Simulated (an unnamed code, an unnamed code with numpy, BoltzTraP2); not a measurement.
# LiHF2: deformation potentials from strained cells, part 2 of 2

What does a small strain do to the gap and valleys of LiHF2? The cell was relaxed beforehand at this level; its volume lies 3.3 % over that of the starting entry.

unnamed code; DFT PBEsol, scalar-relativistic, plane waves, PAW.

So far. Step 5 (Strained cell: uniform, -0.5 %): The pressure is 0.87 GPa.

## Step 10: Strained cell: along z, +0.5 %

A stretch along z gives the potentials and stresses for that axis.

The cell differs from the one that the last finished run ended in (c 5.576 → 5.596 Å, γ 59.8 → 60.0°; other edges change by under 0.2 %).

File input.yaml:

```yaml
crystal:
  lattice:
    - [2.5772968232, -1.4957763656, -0.263948076]
    - [2.5772968232, 1.4957763656, -0.263948076]
    - [-2.9898457434, 0.0, 4.7302105501]
  atoms:
    - { symbol: Li, position: [0.0, 0.0, 0.0] }
    - { symbol: H, position: [0.0, 0.0, 0.5] }
    - { symbol: F, position: [0.1738648334, 0.1738648334, 0.760631106] }
    - { symbol: F, position: [0.8261351666, 0.8261351666, 0.239368894] }
kpoints:
  mp_grid: { grid: [8, 8, 4] }
hamiltonian:
  xc: pbesol
scf:
  occupations: { method: gaussian, width: 0.01 }
  n_extra_bands: 7
output:
  forces: true
  stress: true
  eigenvalues: true
  eigenstates:
    kpoints: [[0.0, 0.0, 0.0], [-0.074700768, -0.074700768, -0.48475536]]
  write_potential: true
  volumetric_format: npy
relax:
  adjacent_minimum: "off"
  f_tol: 0.002
  max_steps: 30
```

Command:

```bash
> dft run input.yaml --threads 2 --pin off --max-ram 5120MiB --backend cpu --events-out ev --progress --plain --runs-dir out
```

Numbers of over 12 decimals in the logs are rounded to 6 here.

What it wrote:

```text
[...]
Crystal: 4 atoms, lattice volume = 34.110 Å³
Basis set: ecut = 420 eV, 651 PW (Γ), exchange–correlation on 40×40×80 points (8 copies of the dense FFT grid, shifted against one another)
Bands: 16, of which v1, the nominal top of the filled ones, is band 9 counted from 1 (8 counted from 0)
Symmetry: 4 space group operations
[...]
k-points: 78 of 256
[...]
--- Relaxed structure (4 steps of the walk, 4 accepted, 0 SCFs on fresh bases) ---
  F+E_penalty+E_count = -1823.35493903 eV   max|allowed force component| = 9.704e-4 eV/Å
  atoms:
    - { symbol: Li, position: [0, 0, 0] }
    - { symbol: H, position: [5.551115123125783e-17, 5.551115123125783e-17, 0.500000] }
    - { symbol: F, position: [0.173194, 0.173194, 0.759722] }
    - { symbol: F, position: [0.826806, 0.826806, 0.240278] }
[key lines of the parts left out:]
SCF converged after 3 iterations
Free energy (F): -1823.354939 eV
Fermi energy:    2.864404 eV
P = ⅓ Tr σ = -0.4295 GPa (-4.295 kbar)
```

Run time: 3.1 s. Hardware: 2 threads of Intel Xeon Platinum 8488C (Sapphire Rapids), shared host; peak memory 0.39 GiB; 5.8 s of CPU time.

From the run's Fermi level; bands 1 to 9 are filled. Levels at the listed points:

```csv
k1,k2,k3,band 7 (eV),band 8 (eV),band 9 (eV),band 10 (eV),band 11 (eV),band 12 (eV)
0,0,0,-4.307,-4.243,-4.242,4.044,8.796,12.65
-0.0747,-0.0747,-0.4848,-4.671,-4.14,-4.045,5.161,8.095,11.92
```

## Step 11: Strained cell: along z, -0.5 %

The same strain reversed: the difference of the two runs gives the linear term.

The cell differs from the one that the last finished run ended in (c 5.596 → 5.556 Å).

input.yaml: that of step 10 with these lines changed.

```diff
@@ -2,5 +2,5 @@
   lattice:
-    - [2.5772968232, -1.4957763656, -0.263948076]
-    - [2.5772968232, 1.4957763656, -0.263948076]
-    - [-2.9898457434, 0.0, 4.7302105501]
+    - [2.5772968232, -1.4957763656, -0.261321727]
+    - [2.5772968232, 1.4957763656, -0.261321727]
+    - [-2.9898457434, 0.0, 4.6831437784]
   atoms:
```

What it wrote:

```text
[...]
Crystal: 4 atoms, lattice volume = 33.770 Å³
Basis set: ecut = 420 eV, 651 PW (Γ), exchange–correlation on 40×40×80 points (8 copies of the dense FFT grid, shifted against one another)
Bands: 16, of which v1, the nominal top of the filled ones, is band 9 counted from 1 (8 counted from 0)
Symmetry: 4 space group operations
[...]
k-points: 78 of 256
[...]
--- Relaxed structure (4 steps of the walk, 4 accepted, 0 SCFs on fresh bases) ---
  F+E_penalty+E_count = -1823.35491333 eV   max|allowed force component| = 1.196e-3 eV/Å
  atoms:
    - { symbol: Li, position: [0, 0, 0] }
    - { symbol: H, position: [-5.551115123125783e-17, -5.551115123125783e-17, 0.5] }
    - { symbol: F, position: [0.174542, 0.174542, 0.761544] }
    - { symbol: F, position: [0.825458, 0.825458, 0.238456] }
[key lines of the parts left out:]
SCF converged after 3 iterations
Free energy (F): -1823.354913 eV
Fermi energy:    2.952086 eV
P = ⅓ Tr σ = 0.4463 GPa (4.463 kbar)
```

It took 3.3 s on 2 threads; peak memory 0.39 GiB; 6.2 s of CPU time.

From the run's Fermi level; bands 1 to 9 are filled. Levels at the listed points:

```csv
k1,k2,k3,band 7 (eV),band 8 (eV),band 9 (eV),band 10 (eV),band 11 (eV),band 12 (eV)
0,0,0,-4.29,-4.288,-4.287,4.072,8.84,12.9
-0.0747,-0.0747,-0.4848,-4.724,-4.169,-4.069,5.16,8.229,11.99
```

## Step 12: Deformation potentials

Levels of different cells share no zero. Differences between bands need none; single edges are taken against the potential at the nuclei and a deep semicore band.

This step: DFT PBEsol, scalar-relativistic, plane waves, PAW (unnamed code with numpy post-processing).

This step gave:

```
conduction volume potential             : -0.919 eV, from the deepest semicore band
valence volume potential                : 3.534 eV, from the deepest semicore band
longitudinal constants                  : 68.8, 68.8, 202.1 GPa, along x, y and z of the run's Cartesian frame, ions relaxed
modulus for uniform scaling (Voigt)     : 55.9 GPa
volume deformation potential of the gap : -4.453 eV, dE_gap/dlnV
```

Central differences at +-0.005; hydro per unit volume strain; mean over a degenerate set; potential at the nuclei: smooth potential under a Gaussian of 0.2 Å, mean over atoms; neither reference gives absolute potentials. Deformation, by row:

```csv
strain,band,point,kx (Å⁻¹),ky (Å⁻¹),kz (Å⁻¹),"dE/d(strain), from the electrostatic potential at the nuclei (eV)",the same from the deepest semicore band (eV),lowest branch less the mean (eV),highest branch less the mean (eV)
hydro,conduction,Γ,0,0,0,-4.169,-0.919,-,-
hydro,valence,"(0.07,0.07,-0.52)",-0.12,0,0.612,0.283,3.534,-,-
xx,conduction,Γ,0,0,0,-4.417,-1.783,-,-
xx,valence,"(0.07,0.07,-0.52)",-0.12,0,0.612,0.642,3.277,-,-
yy,conduction,Γ,0,0,0,-4.402,-1.767,-,-
yy,valence,"(0.07,0.07,-0.52)",-0.12,0,0.612,-1.317,1.318,-,-
zz,conduction,Γ,0,0,0,-3.707,0.74,-,-
zz,valence,"(0.07,0.07,-0.52)",-0.12,0,0.612,1.481,5.928,-,-
```

One per cent more volume, by uniform scaling, moves the gap of 8.12 eV by -45 meV.

## Step 13: Summary of results

```yaml
conduction_volume_potential: -0.919 eV, from the deepest semicore band
valence_volume_potential: 3.534 eV, from the deepest semicore band
longitudinal_constants: 68.8, 68.8, 202.1 GPa, along x, y and z of the run's Cartesian frame, ions relaxed
modulus_for_uniform_scaling_voigt: 55.9 GPa
volume_deformation_potential_of_the_gap: -4.453 eV, dE_gap/dlnV
```

What this shows: The gap changes by -4.45 eV per unit of uniform volume strain; no pressure coefficient is given, since the simple scheme used here fails for monoclinic and triclinic cells, for very soft cells and where levels near the edge can cross. Uniform shrinking of the cell opens the gap. Differences between bands need no reference. Shifts of a single edge depend on the reference, and neither one used here is absolute. A valley off the symmetry points is so flat that its masses mean little at room temperature. Heavy hole masses rest on level differences of a few meV, which the changing plane-wave count disturbs at this cutoff; they can be off by a quarter. The relaxation ended in space group R-3m.

[Launcher and loader lines and one remark on files are left out of these logs.]

[Logs are printed without paths, hosts, clocks, repeated set-up lines and the standing remarks that a program may print on its own settings, such as how far it seeks lower states.]

[Hosts, paths, dates, database ids (printed as entryN), source tags and the programs' standing remarks are cut or masked in the printed files.]
